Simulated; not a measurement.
# Charge state +1 of H_P in BP (F-43m), part 2 of 2

One charge state (+1) of a hydrogen on a lattice site in BP (F-43m), run in a cell of 54 host atoms with 1 P taken out and 1 H put in.

Plane-wave PAW DFT, r2SCAN; relaxation and single points of a defect supercell at fixed charge in a uniform background.

So far. Step 2 (Relaxing the atoms, r2SCAN): Among the atoms that came to bonding distance: B29–H10 1.22 Å (from 1.96).

**3. Single point on the relaxed structure**

Level of this step: plane-wave PAW DFT, r2SCAN; single point of a charged defect supercell on the structure relaxed with r2SCAN.

This run also reports how far each state near the gap is spread, and the spin density at the nuclei.

Contents of qp1_M1.point/input.yaml:

```yaml
crystal:
  checkpoint: "../qp1_M1.relax.run"
  host: checkpoint
total_charge: 1
basis:
  ecutwfc: 500
  xc_grid: 2
hamiltonian:
  xc: r2scan
kpoints:
  mp_grid: { grid: [2, 2, 2], shift: [0.5, 0.5, 0.5] }
magnetization:
  spin_polarized: true
  initial_magnetization: 1
  spin_locking: { lock_magnetization: hard }
scf:
  occupations: { method: fixed }
  max_iter: 100
output:
  forces: true
  eigenvalues: true
  charged_corrections:
    epsilon: 9.31
    static_epsilon: 9.42
    defect_position: [0.25, 0.583333, 0.583333]
  eigenstates: { localisation: true }
  populations: true
  efg: {}
checkpoint:
  read: "../qp1_M1.relax.run"
  write: "../qp1_M1.point.run"
  compress: false
  write_wavefunctions: false
  write_every: 100000
```

On the command line:

```console
> dft run input.yaml --threads 4 --pin off --max-ram 7536MiB --backend cpu --events-out ev --progress --plain --runs-dir out
```

Numbers of over 12 decimals in the logs are rounded to 6 here.

The log of the run:

```text
[...]
crystal.checkpoint: the structure is that of <dir>, a `relax` run, at its step 9: its result, under r2scan at a charge of 1 e; 54 atoms read, 0 with a starting moment; crystal.structure_sha256 for this input is
[...]
Crystal: 54 atoms, lattice volume = 630.197 Å³
Basis set: ecut = 500 eV, 16049 PW (Γ), exchange–correlation on 144×144×144 points (8 copies of the dense FFT grid, shifted against one another)
Bands: 160, of which v1, the nominal top of the filled ones, is band 106 counted from 1 (105 counted from 0)
Symmetry: 1 space group operations
[...]
k-points: 4 of 8 (time reversal used)
[...]
Stability of the state it starts from, as read at its close in the collinear treatment: not read, because the mixer in use, unlike msr1, does not test its closes by its own steps (another_mixer); its run was given moments
Starting moments: Σ|m| = 1 μB on 54 of 54 sites; this step starts from the density that it was given
[...]
SCF iter   1: F=—  HF=-24011.935181 eV  |F-HF|=—  |Δ(HF+E_count)|=         —  Δρ=3.03e-7 (↑3.03e-7 ↓2.80e-7)  dr2=3.97e-9  dr2_τ=1.05e-11  dr2_m=4.49e-12  M=1.000 μB ∫|m|=1.263 μB  β_m=1.20  ethr=6.00e-12  ⟨swp⟩=3.5  Hψ=2992  notcnv=0
[...]
SCF iter   2: F=-24011.935181 eV  HF=-24011.935181 eV  |F-HF|=6.91e-11  |Δ(HF+E_count)|=  9.09e-11  Δρ=2.21e-7 (↑2.00e-7 ↓2.21e-7)  dr2=1.86e-9  dr2_τ=5.55e-12  dr2_m=3.03e-12  M=1.000 μB ∫|m|=1.263 μB  ethr=1.88e-12  ⟨swp⟩=1.9  Hψ=1393  notcnv=0
SCF 1 converged in 2 iterations: F = -24011.935181 eV  dr2 = 1.86e-9
[...]
this state was not tested for a lower state beside it, because the mixer in use, unlike msr1, does not test its closes by its own steps (another_mixer; see scf.mixing.algorithm and scf.lower_state_search)
SCF converged after 2 iterations
Magnetization: 1.0000 μB (106.0000 up, 105.0000 down)
Absolute magnetization: 1.2674 μB (∫|ρ↑−ρ↓|, with the PAW one-centre terms)
[...]
Per-site moments (μB) at R_I (Å): [(0.000762776, 0.809089), (-0.000845109, 0.809863), (0.00278769, 0.807634), [... 51 left out ...]
Free energy (F): -24011.935181 eV
[...]
Internal energy: -24011.935181 eV  (E = F + TS)
E sigma→0 (E₀):  -24011.935181 eV
Fermi energy:    9.036314 (↑ 9.036314, ↓ 8.460566) eV
[...]
--- Forces (eV/Å), atoms counted from 1 ---
  atom   1  B      0.00049351     0.00009674    -0.00071755
  atom   2  P      0.00113966    -0.00128166     0.00112327
  [... 1 atom left out ...]
  atom   4  P      0.00904879    -0.00034160     0.00810586
  [... 1 atom left out ...]
  atom   6  P     -0.00152360    -0.00918946     0.00743468
  [... 1 atom left out ...]
  atom   8  P     -0.00672405    -0.01200911    -0.00342577
  [... 1 atom left out ...]
  atom  10  H      0.00166654    -0.00076159     0.00511626
  [... 6 atoms left out ...]
  atom  17  B      0.00095543    -0.00002479    -0.00431982
  [... 4 atoms left out ...]
  atom  22  P      0.00521867    -0.00614873    -0.00693125
  [... 6 atoms left out ...]
  atom  29  B     -0.00336231     0.00969524    -0.00667275
  [... 3 atoms left out ...]
  atom  33  B     -0.00675028    -0.00331769    -0.00009407
  [... 1 atom left out ...]
  atom  35  B      0.00298768     0.00348396    -0.00015849
  [... 10 atoms left out ...]
  atom  46  P     -0.00396481    -0.01140237    -0.00500946
  [... 8 atoms left out ...]
  max |Σ_I F_I| component: 2.48e-3 eV/Å
--- PAW observables at the nuclei: V_zz in 10²¹ V/m², potentials from the cell's mean, atoms counted from 1 ---
  [... 6 lines on atoms farther from the defect left out ...]
  atom   4  P  V_zz =    -0.866160   η = 0.3419   by run symmetry: allowed
            electrostatic potential = -1494.977961 V   contact ρ = 15990.529598 e/Å³   contact ρ_s (e/Å³): all electrons +0.096747, valence +0.088697
  [... 2 lines on atoms farther from the defect left out ...]
  atom   6  P  V_zz =    -0.944411   η = 0.3657   by run symmetry: allowed
[...]
atom   8  P  V_zz =    +1.462504   η = 0.4166   by run symmetry: allowed
[...]
atom  10  H  V_zz =    +1.771765   η = 0.0040   by run symmetry: allowed
[...]
atom  17  B  V_zz =    +2.760292   η = 0.0272   by run symmetry: allowed
[...]
atom  22  P  V_zz =    -0.943727   η = 0.3746   by run symmetry: allowed
[...]
atom  29  B  V_zz =    -0.641017   η = 0.0373   by run symmetry: allowed
[...]
atom  33  B  V_zz =    +2.757847   η = 0.0277   by run symmetry: allowed
[...]
atom  35  B  V_zz =    +2.667432   η = 0.0242   by run symmetry: allowed
[...]
atom  46  P  V_zz =    +1.462230   η = 0.4156   by run symmetry: allowed
[...]
--- Charged-cell corrections in eV (Makov–Payne, q = +1.000 e, ε = 9.310 of the electrons, 9.420 with the ions) ---
[...]
E_corr1          = +0.260527  (monopole, q²α_M/2εL)
  F Makov-Payne    = n/a  (the rows are of the electrons' constant alone; dft place-levels tells what screens the charge)
[...]
--- Band table (eV; the first three rows and the last of 8) ---
[...]
[... further k-points left out ...]
--- Löwdin populations: 54 sites ---
  site symbol       q [e]    m [muB]
     0      B      3.6733     0.0012
     1      P      4.2322    -0.0016
  [... 1 atom left out ...]
     3      P      4.2176     0.0060
  [... 1 atom left out ...]
     5      P      4.2197     0.0032
  [... 1 atom left out ...]
     7      P      4.2186    -0.0183
  [... 1 atom left out ...]
     9      H      0.9416    -0.0012
  [... 6 atoms left out ...]
    16      B      3.4519     0.2857
  [... 4 atoms left out ...]
    21      P      4.2197     0.0032
  [... 6 atoms left out ...]
    28      B      3.6664     0.0464
  [... 3 atoms left out ...]
    32      B      3.4521     0.2862
  [... 1 atom left out ...]
    34      B      3.4635     0.3156
  [... 10 atoms left out ...]
    45      P      4.2185    -0.0183
  [... 8 atoms left out ...]
  spilling = 0.008596 (of n_electrons = 211.000000)
```

Elapsed: 44 s, on 4 threads of Arm Neoverse V2, shared host; peak memory 2.9 GiB; 2.9 min of CPU time.

States next to the filling edge at the first k-point, on the run's own zero (eigenstates.tsv). The participation number counts the atoms that a state is spread over, of 54; bands count from 0.

| spin | band | energy (eV) | occupation | participation | largest share on | share |
| --- | --- | --- | --- | --- | --- | --- |
| down | 99 | 7.379 | 1.00 | 45.8 | P6 | 0.03 |
| down | 100 | 7.604 | 1.00 | 48.5 | B23 | 0.03 |
| down | 101 | 7.644 | 1.00 | 46.5 | B7 | 0.03 |
| down | 102 | 7.758 | 1.00 | 46.1 | B9 | 0.04 |
| down | 103 | 8.419 | 1.00 | 46.3 | B13 | 0.03 |
| down | 104 | 8.461 | 1.00 | 46.3 | B9 | 0.03 |
| down | 105 | 9.621 | 0.00 | 15.5 | B35 | 0.16 |
| down | 106 | 10.491 | 0.00 | 14.2 | B35 | 0.21 |
| down | 107 | 10.705 | 0.00 | 31.6 | B33 | 0.10 |
| down | 108 | 10.864 | 0.00 | 51.6 | P50 | 0.03 |
| down | 109 | 11.003 | 0.00 | 32.2 | B33 | 0.09 |
| up | 100 | 7.572 | 1.00 | 47.1 | B15 | 0.04 |
| up | 101 | 7.624 | 1.00 | 45.5 | B7 | 0.03 |
| up | 102 | 7.717 | 1.00 | 44.1 | B9 | 0.04 |
| up | 103 | 8.318 | 1.00 | 42.3 | B33 | 0.05 |
| up | 104 | 8.407 | 1.00 | 44.6 | B9 | 0.04 |
| up | 105 | 9.036 | 1.00 | 16.9 | B35 | 0.17 |
| up | 106 | 9.825 | 0.00 | 10.3 | B35 | 0.25 |
| up | 107 | 10.193 | 0.00 | 9.4 | B17 | 0.22 |
| up | 108 | 10.856 | 0.00 | 51.6 | P36 | 0.03 |
| up | 109 | 10.882 | 0.00 | 50.2 | B17 | 0.03 |
| up | 110 | 10.926 | 0.00 | 50.6 | P30 | 0.03 |

Under r2SCAN at the first k-point of a 2×2×2 shifted mesh, the highest filled state is spin up, spread over 17 of 54 atoms, and the lowest empty one, 0.58 eV above it, is spin down, spread over 15 of 54 atoms.

Valence electrons by atom (Löwdin), nearest atoms first, with the excess over far atoms of the same element, which can also hold differences between inequivalent host sites (the log counts sites from 0):

| atom | distance from the centre (Å) | electrons | excess |
| --- | --- | --- | --- |
| H10 | 0.75 | 0.942 | - |
| B29 | 1.97 | 3.666 | 0.006 |
| B33 | 2.25 | 3.452 | -0.208 |
| B17 | 2.26 | 3.452 | -0.208 |
| B35 | 2.26 | 3.463 | -0.197 |
| P22 | 3.19 | 4.220 | -0.011 |
| P6 | 3.19 | 4.220 | -0.011 |
| P4 | 3.19 | 4.218 | -0.013 |

The largest moments in the atoms' spheres: B35 0.11, B33 0.10, B17 0.10, H10 0.01, B29 0.01, B23 0.01 μB.

Isotropic hyperfine couplings from the contact spin densities (Fermi contact term with core polarisation, no dipolar part), the largest:

| atom | isotope | distance from the centre (Å) | contact spin density (e/Å³) | A (MHz) |
| --- | --- | --- | --- | --- |
| B35 | 11B | 2.26 | 0.312 | 66.3 |
| B33 | 11B | 2.25 | 0.290 | 61.6 |
| B17 | 11B | 2.26 | 0.289 | 61.5 |
| B29 | 11B | 1.97 | 0.254 | 53.9 |
| H10 | 1H | 0.75 | 0.0752 | 49.8 |
| B49 | 11B | 4.95 | 0.165 | 35.0 |
| B31 | 11B | 4.95 | 0.159 | 33.7 |
| B53 | 11B | 4.95 | 0.159 | 33.7 |
| P6 | 31P | 3.19 | 0.0999 | 26.8 |
| P22 | 31P | 3.19 | 0.0996 | 26.7 |

From the caveats of place-levels on the r2SCAN run of this state at a 2×2×2 shifted mesh, each cut to its opening words:

- charge +1 (1 μB): its alignment with the host at atomic sites is doubtful: the mean over the far sites moves by -0.1765 eV from their farther parts to their nearer, more than [...]
- charge +1 (1 μB): flagged: stability check not made

**4. Results**

```json
{"charge": "+1", "total moment": "1.00 μB, locked in the input", "energy gained in the first finished relaxation of this state as set up": "2.79 eV, from the randomly displaced start", "largest displacement from the ideal sites": "0.76 Å", "neighbours of H10": "B 1.22, P 2.60, B 2.61, B 2.61, P 2.61, P 2.61, B 2.62 Å", "correction by place-levels, image charge and alignment (r2SCAN)": "-0.19 eV", "move of H10 off its site": "0.76 Å", "highest filled state at the first k-point": "spin up, spread over 17 of 54 atoms", "lowest empty state at the first k-point": "0.58 eV above it, spin down, spread over 15 of 54 atoms", "largest contact hyperfine coupling": "66 MHz (11B, B35)"}
```

**Reading.** At charge +1 the cell relaxes by 2.79 eV from its start (a figure that depends in part on that start) in its first finished relaxation; after the last one (r2SCAN) atoms stand up to 0.76 Å from the ideal sites; at the first k-point the highest filled state is spread over 17 of 54 atoms and the lowest empty one lies 0.58 eV above it. place-levels (r2SCAN) holds charge +1 at 1 μB, and puts (+2/+1) at -0.27 eV (with band filling) and (+1/0) at 0.32 eV above the valence top, with a gap of 1.41 eV. The energy fell by 2.793 eV from the randomly displaced start; against the sites as typed, H10 ends farthest off, by 0.76 Å, once the mean shift is taken out. H10 ends 0.75 Å from where it was put, so the defect's name tells the start alone. Against a neutral run at the same places, place-levels reads the difference in charge as narrow (1.35 Å where it is widest against the cell, wide from 1.36 Å); the carrier so read can be that of either run. Keep in mind: r2SCAN makes the gap too small and tends to spread out bound carriers.

[Logs are printed without paths, hosts, clocks, repeated set-up lines and the standing remarks that a program may print on its own settings, such as how far it seeks lower states.]

[Hosts, paths, dates, database ids (printed as entryN), source tags and the programs' standing remarks are cut or masked in the printed files.]

[A defect's name tells the site on which it was built; relaxed atoms can leave that site.]

[For some hosts the program warned that the k-mesh of the response run may be too coarse for force constants and the static dielectric constant; such warnings are not shown here.]
